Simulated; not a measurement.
# From HSE06 to G0W0: Te2Mo (2H monolayer)

Aim: the quasiparticle gap of Te2Mo (2H monolayer), starting from HSE06.

Main program and level: unnamed code; HSE06, then G0W0 on it, plane waves, PAW.

**What was measured.**

- Gap 1.175 eV: optical gap, A:1s exciton energy at zero field; optical transmission; 4 K; monolayer (exfoliated monolayer encapsulated in hBN) (“Revealing exciton masses and dielectric properties of monolayer semiconductors with high magnetic fields”, 2019, pmc:6744484).

- Gap 1.352 ± 0.003 eV: free-particle direct gap at K; magneto-absorption of Rydberg excitons; 4 K; monolayer (exfoliated monolayer encapsulated in hBN; kappa assumed 4.4) (“Revealing exciton masses and dielectric properties of monolayer semiconductors with high magnetic fields”, 2019, pmc:6744484).

- Gap 1.9 eV: quasiparticle gap from dI/dV spectrum; scanning tunneling spectroscopy; 9 K; monolayer (MBE-grown monolayer on HOPG, 1H domain) on HOPG (“Electronic Janus lattice and kagome-like bands in coloring-triangular MoTe2 monolayers”, 2023, pmc:10562484).

- Gap 1.1 eV: direct optical gap (A exciton) from PL; photoluminescence; 300 K; monolayer (exfoliated monolayer on 90 nm SiO2/Si) on SiO2/Si (“Direct versus indirect band gap emission and exciton-exciton annihilation in atomically thin molybdenum ditelluride (MoTe2)”, 2016, arxiv:1602.03071).

This is a report of a sequence of runs, with most program output left out.

In doubt: masses and optical values from hybrid runs of this build are listed as unsure (step 3), which bears on the screening that GW takes from such a start.

### 1. Set-up

The cell holds 3 atoms: 1 Mo and 2 Te. Cell: a = 3.555 Å, b = 3.555 Å, c = 30.400 Å, α = 90.0°, β = 90.0°, γ = 120.0°. Vacuum lies along c.

The structure was relaxed with PBE. The runs that relaxed it are not among those shown. Spin-orbit coupling is left out unless a step names it. The default PAW set here is soft_2. Its files were made with PBE. The Coulomb interaction is cut off across the vacuum.

### 2. The starting point: HSE06

The screened hybrid is the usual rung above semilocal functionals: a quarter of exact exchange, cut off beyond a few ångström.

This step: DFT, HSE06, plane waves, PAW.

input.yaml reads:

```yaml
crystal:
  lattice:
    - [3.5550178363, 0.0, 0.0]
    - [-1.7775089182, 3.0787357571, 0.0]
    - [0.0, 0.0, 30.4]
  atoms:
    - { symbol: Mo, position: [0.3333333333, 0.6666666667, 0.5] }
    - { symbol: Te, position: [0.6666666667, 0.3333333333, 0.5594686411] }
    - { symbol: Te, position: [0.6666666667, 0.3333333333, 0.4405313589] }
  periodic: [true, true, false]
kpoints:
  mp_grid: { grid: [6, 6, 1] }
  band_path:
    path: [[0.0, 0.0, 0.0], [0.5, 0.0, 0.0], [0.3333333333, 0.3333333333, 0.0]]
    npoints: 1
hamiltonian:
  xc: hse06
scf:
  occupations: { method: fixed }
  n_extra_bands: 5
  convergence: { dr2_threshold: 1.0e-10 }
output:
  eigenvalues: true
```

Command:

```
$ dft run input.yaml --threads 3 --pin off --max-ram 92160MiB --backend cuda --events-out ev --progress --plain --runs-dir out --devices 1 --max-vram 13GiB
```

Wall time 26 s (1 × NVIDIA H100 80GB HBM3 (shared by 6 runs) with 3 threads of AMD EPYC 7R13 (Zen 3), shared host); peak memory 1.6 GiB.

This step gave:

| Item | Value |
| --- | --- |
| gap | 1.494 eV |
| valence top at | K |
| conduction bottom at | K |
| least direct gap | 1.494 eV |
| cell height | 30.40 Å |
| thickness between outer atoms | 3.616 Å |
| ionisation potential (top face) | 5.196 eV |
| electron affinity (top face) | 3.702 eV |
| exact-exchange fraction | 0.25 |

The gap is direct, at (0.333, 0.333, 0.000).

### 3. One-shot GW

G0W0 replaces the xc potential by the self-energy, built once from these orbitals. Only a window of levels is corrected, while the sums run over the empty bands that the input names.

This step: G0W0 on HSE06, plane waves, PAW.

input.yaml, the sections that differ from step 2:

```yaml
kpoints:
  mp_grid: { grid: [9, 9, 1] }
scf:
  occupations: { method: fixed }
gw:
  n_empty_bands: 405
  ecut_chi: 66.0
  qp_bands: [v2, c2]
  qp_kpoints: band_edges
  screening: { model: contour_deformation }
# crystal, hamiltonian: as in step 2
# output: removed
```

Run time: 3.1 min. Hardware: 1 × NVIDIA H100 80GB HBM3 (shared by 6 runs) with 3 threads; peak memory 2.9 GiB; 4.1 min of CPU time.

This step gave:

- bands summed: 428
- plane waves in the screening matrix: 419
- q-points in the mesh: 81
- G0W0 gap on the mesh: 1.802 eV
- k of the valence top: 0.3333, 0.3333, 0
- k of the conduction bottom: 0.3333, 0.3333, 0
- starting gap on the mesh: 1.490 eV
- Z at the valence top: 0.7242
- Z at the conduction bottom: 0.7192
- least direct G0W0 gap on the computed points: 1.802 eV

The gap on the mesh goes from 1.49 eV to 1.80 eV, a correction of +0.31 eV. Between the two edge states, bare exchange in place of the xc potential would open the gap by 3.91 eV, and correlation takes back 3.60 eV.

Limits: finite bands, cutoff and mesh; coarse mesh for a sheet; no spin-orbit coupling. v1 is the top filled band, c1 the lowest empty one. Levels before and after the correction, in eV, zero at the valence-band top of each column:

```csv
,conduction bottom,valence top
HSE06,1.49,0.00
G0W0,1.80,0.00
```

```csv
,level,occupation,energy (eV)
HSE06,(0.333 0.333 0) v2,2,-2.045
HSE06,(0.333 0.333 0) v1,2,0.000
HSE06,(0.333 0.333 0) c1,0,1.490
HSE06,(0.333 0.333 0) c2,0,2.389
G0W0,(0.333 0.333 0) v2,2,-2.103
G0W0,(0.333 0.333 0) v1,2,0.000
G0W0,(0.333 0.333 0) c1,0,1.802
G0W0,(0.333 0.333 0) c2,0,2.629
```

The parts of the quasiparticle energy at the two band edges (eV; QP = start + Σx + Σc − Vxc):

```csv
run,edge,start,Σx,Σc,Vxc,Z,QP
G0W0,valence top,-5.19,-18.07,0.20,-18.07,0.72,-4.99
G0W0,conduction bottom,-3.70,-15.15,-3.40,-19.06,0.72,-3.19
```

For a hybrid start, Vxc holds its share of exact exchange.

### 4. Results

| Item | Value |
| --- | --- |
| HSE06 gap | 1.49 eV, direct |
| G0W0 gap on the mesh | 1.80 eV, from k = (0.333, 0.333, 0.000) to k = (0.333, 0.333, 0.000) |
| GW settings | 9×9×1 mesh, 405 empty bands, screening to 66 eV |
| known limits | not at the basis limit; coarse mesh for a sheet; no spin-orbit coupling |

What this shows: G0W0 changes the gap by +0.31 eV, from 1.49 eV to 1.80 eV on the mesh: the valence edge shifts by +0.21 eV and the conduction edge by +0.52 eV on the run's own scale; in a sheet such absolute shifts are far from their band limit. Z is 0.72 and 0.72 at the edges, as usual for well-defined quasiparticles. The GW step took 3.1 min, about 7.3 times the 26 s of the HSE06 step. Bands and cutoff are finite, so the gap is not at the basis limit. The miss can reach some tenths of an eV and take either sign; the mesh is an error of its own. Against experiment, by G0W0@HSE06: the direct gap of 1.80 eV lies +0.63 eV from the measured 1.175 eV (exciton, 4 K, encapsulated, 2019); the direct gap of 1.80 eV lies +0.45 eV from the measured 1.352 ± 0.003 eV (electronic, 4 K, encapsulated, 2019); the gap of 1.80 eV lies −0.10 eV from the measured 1.9 eV (electronic, 9 K, on HOPG, 2023); the direct gap of 1.80 eV lies +0.70 eV from the measured 1.1 eV (exciton, 300 K, on SiO2/Si, 2016). An exciton line or allowed optical edge lies below the quasiparticle gap by the binding energy; a forbidden edge can push the onset above it. The computed sheet is free-standing; a substrate or cover screens it further and lowers both gap and binding, while the exciton line moves little. The calculation has static nuclei and no excitons; a measured gap holds zero-point and thermal motion, which mostly lowers it. With atoms this heavy the missing spin-orbit coupling can matter too. The mesh in the plane is coarse for a sheet; gap and any exciton binding can still move on denser ones.

[Paths, hosts, dates, memory and timing lines, banners, echoed tables and standing remarks are left out of the program output.]

[Logs are printed without paths, hosts, clocks, repeated set-up lines and the standing remarks that a program may print on its own settings, such as how far it seeks lower states.]

[Runs of the session that timed out or met a known fault of the program may be left out.]

[Cells called generated may have been cut or substituted from an entry of the Crystallography Open Database or the Materials Project.]

[Hosts, paths, dates, database ids (printed as entryN), source tags and the programs' standing remarks are cut or masked in the printed files.]
